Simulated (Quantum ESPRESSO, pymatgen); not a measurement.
# ZnO (zincite): a ladder of relaxations against experiment, part 2 of 2

A determination of ZnO (zincite) (The Canadian Mineralogist 23 647 1985; from the Crystallography Open Database) has the symmetry P6_3mc by its coordinates and, in the standard setting, a = 3.2494 Å, c = 5.2038 Å, at 293 K. Of 2 other database entries left by a screen for date, conditions and known doubts (one for each paper, copies merged, outliers from papers on other subjects dropped), 1 agrees within 0.3 % on the edges; their volumes differ by -0.8 to 0.0 %. An edge of 3.24945 Å at 298 K is reported in arxiv:0808.0492. The database also has entries of this formula in Fm-3m and F-43m, which weren't examined. The runs start from another database entry of the same phase, one of these (a = 3.2493 Å, c = 5.2057 Å). The calculations give a static lattice, without the thermal and zero-point expansion that the measured cell holds, so a cell somewhat smaller than measured can be the better one. How near does each level of theory come, and at what cost?

Plane-wave DFT relaxations.

So far, conv a (Å): step 2 (PBE, the base run (Quantum ESPRESSO, GBRV 1.5 ultrasoft)) 3.28; step 3 (PBEsol) 3.24; step 4 (LDA) 3.19; step 5 (vdW-DF-cx) 3.24.

### 6. rVV10

Level of this step: DFT, rVV10, plane waves, GBRV 1.5 ultrasoft potentials, scalar-relativistic, no spin, cell and ions relaxed at zero pressure, no thermal or zero-point expansion (Quantum ESPRESSO).

rVV10 joins a stiff exchange to a nonlocal correlation term; it runs on the PBE potentials.

Input file pw.in:

```
&control
  calculation = 'vc-relax'
  pseudo_dir = './'
  outdir = './tmp'
  disk_io = 'none'
  tstress = .true.
  tprnfor = .true.
  forc_conv_thr = 3.89e-04
  etot_conv_thr = 1.0e-4
  nstep = 60
/
&system
  ibrav = 0
  nat = 4
  ntyp = 2
  ecutwfc = 40
  ecutrho = 240
  occupations = 'smearing'
  smearing = 'fd'
  degauss = 0.00367
  input_dft = 'rvv10'
/
&electrons
  conv_thr = 2.0e-08
  mixing_beta = 0.4
  electron_maxstep = 120
/
&ions
/
&cell
  press_conv_thr = 0.15
/
ATOMIC_SPECIES
  Zn 65.380 zn_pbe_v1.uspp.F.UPF
  O 15.999 o_pbe_v1.2.uspp.F.UPF
CELL_PARAMETERS angstrom
  3.24930800 0.00000000 0.00000000
  -1.62465400 2.81398327 0.00000000
  0.00000000 0.00000000 5.20570900
ATOMIC_POSITIONS crystal
  Zn 0.33333333 0.66666667 0.50000000
  Zn 0.66666667 0.33333333 0.00000000
  O 0.66666667 0.33333333 0.37901000
  O 0.33333333 0.66666667 0.87901000
K_POINTS automatic
  9 9 5 0 0 0
```

Started as:

```bash
$ OMP_NUM_THREADS=1 mpirun -n 4 pw.x -nk 4 -in pw.in > pw.x.log
```

Log:

```text
[banner, memory and clock lines left out]
Program PWSCF v.7.5 starts

          URL

     IMPORTANT: XC functional enforced from input :
     Exchange-correlation= RVV10
                           (   1   4  13   4  26   0   0)
     Any further DFT definition will be discarded
     Please, verify this is what you really want

     Message from routine setup:
     using ibrav=0 with symmetry is DISCOURAGED, use correct ibrav instead

     G-vector sticks info
[...]
SCF correction compared to forces is large: reduce conv_thr to get better values

     Computing stress (Cartesian axis) and pressure

          total   stress  (Ry/bohr**3)                   (kbar)     P=        3.13
[...]
0.00000000   0.00001854  -0.00000000            0.00        2.73       -0.00
  -0.00000000  -0.00000000   0.00002671           -0.00       -0.00        3.93

     Message from routine punch:
     Nothing written, as per user request (disk_io='none')

     [... timings left out ...]
[key lines of the parts left out:]
!    total energy              =    -988.42999300 Ry
the Fermi energy is     8.3691 ev
convergence has been achieved in  11 iterations
```

It took 78 s on 4 MPI ranks of Arm Neoverse V1, shared host; peak memory 0.4 GiB; 5.2 min of CPU time.

Conventional cell: a = 3.2896 Å (+1.24 %), c = 5.3143 Å (+2.12 %); volume 12.451 Å³ an atom.

The last calculation, on a fresh basis, leaves +0.31 GPa. That residue limits the comparison, and a cutoff test may show a larger error.

rVV10: volume error +4.7 %, against +3.9 % for PBE; the edges move by 0.34 % at most.

### 7. rev-vdW-DF2

rev-vdW-DF2 pairs the second vdW-DF kernel with a softer exchange; it runs on the PBE potentials.

Changes to pw.in since step 6:

```diff
@@ -20,3 +20,3 @@
   degauss = 0.00367
-  input_dft = 'rvv10'
+  input_dft = 'vdw-df2-b86r'
 /
```

Log:

```text
[banner, memory and clock lines left out]
Program PWSCF v.7.5 starts

          URL

     IMPORTANT: XC functional enforced from input :
     Exchange-correlation= VDW-DF2-B86R
                           (   1   4  26   0   2   0   0)
     Any further DFT definition will be discarded
     Please, verify this is what you really want

     Message from routine setup:
     using ibrav=0 with symmetry is DISCOURAGED, use correct ibrav instead

[...]
0.00000000   0.00000000   0.00000450            0.00        0.00        0.66

     Message from routine punch:
     Nothing written, as per user request (disk_io='none')

     [... timings left out ...]
Note: The following floating-point exceptions are signalling: IEEE_UNDERFLOW_FLAG
Note: The following floating-point exceptions are signalling: IEEE_UNDERFLOW_FLAG
Note: The following floating-point exceptions are signalling: IEEE_UNDERFLOW_FLAG
Note: The following floating-point exceptions are signalling: IEEE_UNDERFLOW_FLAG
[key lines of the parts left out:]
!    total energy              =    -987.35313250 Ry
the Fermi energy is     8.7741 ev
convergence has been achieved in  11 iterations
```

Elapsed: 76 s, on 4 MPI ranks; peak memory 0.4 GiB; 5 min of CPU time.

Conventional cell: a = 3.2590 Å (+0.29 %), c = 5.2671 Å (+1.22 %); volume 12.112 Å³ an atom.

rev-vdW-DF2: volume error +1.8 %, against +3.9 % for PBE; the edges move by 0.75 % at most.

### 8. PBE (QE, PseudoDojo)

Quantum ESPRESSO runs PBE again with another set of potentials, PseudoDojo 0.4.1 norm-conserving, and a cutoff of 1143 eV that wasn't tested.

Changes to pw.in since step 7:

```diff
@@ -15,4 +15,4 @@
   ntyp = 2
-  ecutwfc = 40
-  ecutrho = 240
+  ecutwfc = 84
+  ecutrho = 336
   occupations = 'smearing'
@@ -20,3 +20,2 @@
   degauss = 0.00367
-  input_dft = 'vdw-df2-b86r'
 /
@@ -33,4 +32,4 @@
 ATOMIC_SPECIES
-  Zn 65.380 zn_pbe_v1.uspp.F.UPF
-  O 15.999 o_pbe_v1.2.uspp.F.UPF
+  Zn 65.380 Zn.upf
+  O 15.999 O.upf
 CELL_PARAMETERS angstrom
```

Log:

```text
[banner, memory and clock lines left out]
Program PWSCF v.7.5 starts

          URL

     Message from routine setup:
     using ibrav=0 with symmetry is DISCOURAGED, use correct ibrav instead

     G-vector sticks info

     bravais-lattice index     =            0
     lattice parameter (alat)  =       6.1403  a.u.
     unit-cell volume          =     321.2099 (a.u.)^3
     number of atoms/cell      =            4
[...]
SCF correction compared to forces is large: reduce conv_thr to get better values

     Computing stress (Cartesian axis) and pressure

          total   stress  (Ry/bohr**3)                   (kbar)     P=        0.47
[...]
-0.00000000   0.00000307  -0.00000000           -0.00        0.45       -0.00
   0.00000000   0.00000000   0.00000344            0.00        0.00        0.51

     Message from routine punch:
     Nothing written, as per user request (disk_io='none')

     [... timings left out ...]
[key lines of the parts left out:]
!    total energy              =    -902.41953770 Ry
the Fermi energy is     9.5591 ev
convergence has been achieved in  12 iterations
```

Run time: 1.7 min. Hardware: 4 MPI ranks; peak memory 0.36 GiB; 6.8 min of CPU time.

Conventional cell: a = 3.2819 Å (+1.00 %), c = 5.2781 Å (+1.43 %); volume 12.308 Å³ an atom.

PBE (QE, PseudoDojo): volume error +3.5 %, against +3.9 % for PBE; the edges move by 0.35 % at most; the session doesn't test why.

### 9. All runs together

```csv
run,Δa (%),Δc (%),c/a,ΔV (%),largest atom shift from the start (Å),wall time
PBE,+1.06,+1.78,1.6130,+3.9,0.001,52 s
PBEsol,-0.41,+0.36,1.6139,-0.5,0.000,43 s
LDA,-1.70,-0.77,1.6166,-4.1,0.001,51 s
vdW-DF-cx,-0.22,+0.66,1.6155,+0.2,0.001,72 s
rVV10,+1.24,+2.12,1.6155,+4.7,0.001,78 s
rev-vdW-DF2,+0.29,+1.22,1.6162,+1.8,0.001,76 s
"PBE (QE, PseudoDojo)",+1.00,+1.43,1.6082,+3.5,0.003,1.7 min
```

The measured c/a is 1.6015. Shifts are changes of fractional coordinates times the final cell. Quantum ESPRESSO times are on 4 MPI ranks of Arm Neoverse V1, shared host.

### 10. What came out

```json
{
 "measured volume": "11.896 Å³ an atom",
 "range over the levels shown, base settings": "-4.1 to +4.7 %",
 "a, vdW-DF-cx": "3.2423 Å (measured 3.2494 Å)",
 "c, vdW-DF-cx": "5.2379 Å (measured 5.2038 Å)"
}
```

In words: Among the levels shown here at base settings, second runs of a level in another program or with other potentials apart, nearest the measured volume is vdW-DF-cx (+0.2 %) and furthest rVV10 (+4.7 %). Thermal and zero-point motion add to the measured volume, from a few tenths of a percent in stiff or open networks to a few percent in soft salts, soft metals and crystals of the lightest elements, and a static lattice lacks it, so the fair target lies somewhat below the measured value, by an amount that wasn't calculated. The other entries differ from the reference by up to 0.8 % in volume. The order among levels that lie close together is therefore not settled, and convergence was looked at for the base level at most. LDA and PBE bracket the measured volume, as they mostly do. PBE (QE, PseudoDojo) lands -0.5 points from the PBE run with GBRV potentials (single edges by up to 0.4 %); its own cutoff and mesh weren't tested. Among the Quantum ESPRESSO levels shown, wall times run from 43 s (PBEsol) to 78 s (rVV10); they depend on the number of relaxation steps and on a shared host as well as on the functional. The series held 9 more runs that this account leaves out, of which 2 used unsound settings on purpose. A further level at base settings is among them, so «nearest», «furthest» and the ranges hold for the levels shown alone.

[Logs are printed without paths, hosts, clocks, repeated set-up lines and the standing remarks that a program may print on its own settings, such as how far it seeks lower states.]

[Hosts, paths, dates, database ids (printed as entryN), source tags and the programs' standing remarks are cut or masked in the printed files.]

[Quantum ESPRESSO's closing line is left out.]
